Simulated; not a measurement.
# Band gap of SnS2 (P-3m1) from density functionals to GW, part 2 of 2

Aim: the gap of SnS2 (P-3m1) at several levels of theory on one structure, with the time that each takes.

Density functionals, hybrids and G0W0, plane waves, PAW. Known limits of the many-body steps: finite bands, screening cutoff and k mesh; no spin-orbit coupling in G0W0.

So far. Step 10 (G0W0@HSE06, 6×6×4 mesh, 202 empty bands, screening to …): Over 21 of 24 irreducible mesh points the G0W0 gap is 2.672 eV, from k = Γ to k = (0.000, -0.500, 0.250). The HSE06 gap of this run on the mesh is 2.321 eV. The two states that bound the G0W0 gap lie that far apart at the start, so the correction of the gap is 2.672 − 2.321 = +0.351 eV.

In doubt: masses and optical values from hybrid runs of this build are listed as unsure (steps 10, 11), which bears on the screening that GW takes from such a start.

### Step 12. Gap and time by level

Each gap is the least one over the points named; times are wall times on shared hosts, not benchmarks. A G0W0 time includes the run's own self-consistent start. Runs with listed points see these and the mesh alone, so an edge that moves elsewhere is missed. Rows marked * are further runs, not shown as steps, whose inputs differ from the G0W0 step on the same start in the columns given; solver thresholds can differ too.

```
     level     mesh       files, cutoff  bands summed, screening                            points  gap (eV)             valence top        conduction bottom  least direct gap (eV)   time
       LDA  12×12×4  soft_2 PAW, 420 eV                        -            mesh and listed points     1.193   (0.067, 0.067, 0.000)    (0.500, 0.000, 0.350)                  1.683  5.5 s
    PBEsol  12×12×4  soft_2 PAW, 420 eV                        -            mesh and listed points     1.290   (0.067, 0.067, 0.000)    (0.500, 0.000, 0.350)                  1.801  4.3 s
       PBE  12×12×4  soft_2 PAW, 420 eV                        -                     mesh and path     1.382   (0.067, 0.067, 0.000)    (0.500, 0.000, 0.350)                  1.885  8.5 s
   PBE+SOC  12×12×4  soft_2 PAW, 420 eV                        -            mesh and listed points     1.382   (0.067, 0.067, 0.000)    (0.500, 0.000, 0.350)                  1.887   14 s
     HSE06    6×6×4  soft_2 PAW, 420 eV                        -            mesh and listed points     2.243   (0.067, 0.067, 0.000)    (0.500, 0.000, 0.350)                  2.729   35 s
      PBE0    6×6×4  soft_2 PAW, 420 eV                        -            mesh and listed points     2.936   (0.067, 0.067, 0.000)    (0.500, 0.000, 0.350)                  3.429   21 s
  DDH-PBE0    6×6×4  soft_2 PAW, 420 eV                        -            mesh and listed points     2.157   (0.067, 0.067, 0.000)    (0.500, 0.000, 0.350)                  2.657   45 s
 G0W0@PBE*    6×6×4  soft_2 PAW, 420 eV                84, 60 eV  21 of 24 irreducible mesh points     2.215                       Γ   (0.000, -0.500, 0.250)                  2.662   21 s
 G0W0@PBE*    6×6×4  soft_2 PAW, 420 eV              215, 120 eV  21 of 24 irreducible mesh points     2.252                       Γ   (0.000, -0.500, 0.250)                  2.663   32 s
  G0W0@PBE    6×6×4  soft_2 PAW, 420 eV              448, 200 eV  21 of 24 irreducible mesh points     2.251                       Γ   (0.000, -0.500, 0.250)                  2.650   60 s
 G0W0@PBE*    6×6×2  soft_2 PAW, 420 eV              215, 120 eV  12 of 14 irreducible mesh points     2.280                       Γ  (0.000, -0.500, -0.500)                  2.757   12 s
G0W0@HSE06    6×6×4  soft_2 PAW, 420 eV              215, 120 eV  21 of 24 irreducible mesh points     2.672                       Γ   (0.000, -0.500, 0.250)                  3.081   56 s
 G0W0@PBE0    6×6×4  soft_2 PAW, 420 eV              215, 120 eV  21 of 24 irreducible mesh points     2.852  (0.000, 0.167, -0.250)   (0.000, -0.500, 0.250)                  3.261   44 s
```

### Step 13. Results

```json
{
  "LDA, over mesh and listed points": "1.193 eV",
  "PBEsol, over mesh and listed points": "1.290 eV",
  "PBE, over mesh and path": "1.382 eV",
  "PBE+SOC, over mesh and listed points": "1.382 eV",
  "HSE06, over mesh and listed points": "2.243 eV",
  "PBE0, over mesh and listed points": "2.936 eV",
  "DDH-PBE0, over mesh and listed points": "2.157 eV",
  "G0W0@PBE (448 bands, 6×6×4), over 21 of 24 irreducible mesh points": "2.251 eV",
  "G0W0@HSE06, over 21 of 24 irreducible mesh points": "2.672 eV",
  "G0W0@PBE0, over 21 of 24 irreducible mesh points": "2.852 eV",
  "known limits": "finite bands, screening cutoff and k mesh; no spin-orbit coupling in G0W0"
}
```

What this shows: The rows run from 1.193 eV (LDA) to 2.936 eV (PBE0). They differ in mesh, bands and screening cutoff of G0W0 and the points over which the gap was sought as well as in level, so only pairs that share these are like for like. PBEsol against LDA: 1.290 − 1.193 = +0.097 eV, with the same mesh, files and cutoff, and both edges at the same k points. PBE against PBEsol: 1.382 − 1.290 = +0.092 eV, with the same mesh, files and cutoff, and both edges at the same k points. PBE+SOC against PBE: 1.382 − 1.382 = +0.000 eV, with the same mesh, set of files (read in its fully relativistic form for the spin-orbit run) and cutoff, and both edges at the same k points. The spin-orbit run sees mesh and listed points alone, so its gap is an upper bound: the coupling can move an edge off these points, and the change over the zone, its sign included where it is small, is not known. PBE0 against HSE06: 2.936 − 2.243 = +0.693 eV, with the same mesh, files and cutoff, and both edges at the same k points. DDH-PBE0 against PBE0: 2.157 − 2.936 = −0.779 eV, with the same mesh, files and cutoff, and both edges at the same k points. G0W0@HSE06 against G0W0@PBE with 215 bands: 2.672 − 2.252 = +0.420 eV, with the same mesh, files and cutoffs, and both edges at the same k points. The dielectric-dependent hybrid took 0.128 of exact exchange, against 0.25 in PBE0. G0W0@PBE (448 bands, 6×6×4) moves the gap of its own start on the mesh by 2.251 − 1.453 = +0.798 eV, between the same two levels. Over mesh and path, PBE puts the valence top at k = (0.067, 0.067, 0.000) and conduction bottom at k = (0.500, 0.000, 0.350), where no G0W0 correction was computed. The G0W0 gap over the whole zone is therefore not known from this run; at its settings it can only be equal to or under the 2.251 eV found, and no correction is carried over from another point. For the start itself the gap is 1.382 eV over mesh and path and 1.453 eV on the mesh of the G0W0 run, in runs that differ in mesh (12×12×4 and 6×6×4). G0W0@HSE06 moves the gap of its own start on the mesh by 2.672 − 2.321 = +0.351 eV, between the same two levels. Over mesh and listed points, HSE06 puts the valence top at k = (0.067, 0.067, 0.000) and conduction bottom at k = (0.500, 0.000, 0.350), where no G0W0 correction was computed. The G0W0 gap over the whole zone is therefore not known from this run; at its settings it can only be equal to or under the 2.672 eV found, and no correction is carried over from another point. For the start itself the gap is 2.243 eV over mesh and listed points and 2.321 eV on the mesh of the G0W0 run. G0W0@PBE0 moves the gap of its own start on the mesh by 2.852 − 3.020 = −0.168 eV, with other states at the edges (they lie 3.035 eV apart at the start). Over mesh and listed points, PBE0 puts the valence top at k = (0.067, 0.067, 0.000) and conduction bottom at k = (0.500, 0.000, 0.350), where no G0W0 correction was computed. The G0W0 gap over the whole zone is therefore not known from this run; at its settings it can only be equal to or under the 2.852 eV found, and no correction is carried over from another point. For the start itself the gap is 2.936 eV over mesh and listed points and 3.020 eV on the mesh of the G0W0 run. What spin-orbit coupling does to the G0W0 levels was not computed, so no sum with the G0W0 gap is formed. For G0W0@PBE: from 84 bands and 60 eV to 448 bands and 200 eV the gap moves by 2.251 − 2.215 = +0.036 eV (rung by rung 2.215, 2.252, 2.251 eV); bands and screening cutoff rise together, so their parts are not told apart. The gap turns back along the series (2.215, 2.252, 2.251 eV), so no line is drawn and the limit is not known. The other G0W0 rows are shown at one basis each (215 bands), so their distance from the limit is not known here. With the 6×6×2 mesh in place of the 6×6×4 mesh and all else as in the G0W0@PBE row with 215 bands, the gap differs by 2.280 − 2.252 = +0.028 eV, and that of the start by 1.469 − 1.453 = +0.016 eV; an edge lies at another k point, so this need not be the shift of one pair of states. For G0W0@PBE0: the program's warnings for this run: coarse exchange mesh. The G0W0 runs are scalar-relativistic. G0W0@PBE runs of this series with other atomic data on the same mesh, not shown as steps, give 2.259 eV (hard PAW, 640 eV, 219 bands, screening to 120 eV; the table's row with the same empty bands and screening cutoff has 2.252 eV); where bands and cutoffs differ too, the part of the files is not isolated.

Measured cost of this study's runs, whether or not they are used above (SnS2, 3 atoms), all on 1 × NVIDIA H100 80GB HBM3 (shared by up to 6 runs) with 3 threads of AMD EPYC 7R13 (Zen 3), shared host:

| run | level | k-mesh | cutoff | empty bands | screening cutoff | frequencies | wall time |
| --- | --- | --- | --- | --- | --- | --- | --- |
| SCF and bands | PBE | 12×12×4 | 420 eV | – | – | – | 8.5 s |
| G0W0 | PBE | 6×6×4 | 420 eV | 435 | 200 eV | contour deformation | 60 s |
| SCF and bands | HSE06 | 6×6×4 | 420 eV | – | – | – | 35 s |
| SCF and bands | PBE, spin-orbit | 12×12×4 | 420 eV | – | – | – | 14 s |
| G0W0 | PBE | 6×6×4 | 420 eV | 71 | 60 eV | contour deformation | 21 s |
| G0W0 | PBE | 6×6×4 | 420 eV | 202 | 120 eV | contour deformation | 32 s |
| G0W0 | PBE | 6×6×2 | 420 eV | 202 | 120 eV | contour deformation | 12 s |
| G0W0 | HSE06 | 6×6×4 | 420 eV | 202 | 120 eV | contour deformation | 56 s |
| G0W0 | PBE | 6×6×4 | 640 eV | 202 | 120 eV | contour deformation | 23 s |
| SCF and bands | PBE0 | 6×6×4 | 420 eV | – | – | – | 21 s |
| SCF and bands | LDA | 12×12×4 | 420 eV | – | – | – | 5.5 s |
| SCF and bands | PBEsol | 12×12×4 | 420 eV | – | – | – | 4.3 s |
| G0W0 | PBE0 | 6×6×4 | 420 eV | 202 | 120 eV | contour deformation | 44 s |
| SCF and bands | dielectric-dependent PBE0 | 6×6×4 | 420 eV | – | – | – | 45 s |

[Paths, hosts, dates, memory and timing lines, banners, echoed tables and standing remarks are left out of the program output.]

[Logs are printed without paths, hosts, clocks, repeated set-up lines and the standing remarks that a program may print on its own settings, such as how far it seeks lower states.]

[Runs of the session that timed out or met a known fault of the program may be left out.]

[Cells called generated may have been cut or substituted from an entry of the Crystallography Open Database or the Materials Project.]

[Hosts, paths, dates, database ids (printed as entryN), source tags and the programs' standing remarks are cut or masked in the printed files.]

[Where an RPA ε∞ is given, it is that of the G0W0 mesh and is not shown converged in it. Names of k-points follow the symmetry that the program found, which can be lower than the space group named. Band edges on a path are those of the sampled points; other points can move an edge, and change direct to indirect where valleys lie close.]

[Hybrid gaps are those of their k-mesh and are not shown converged in it.]
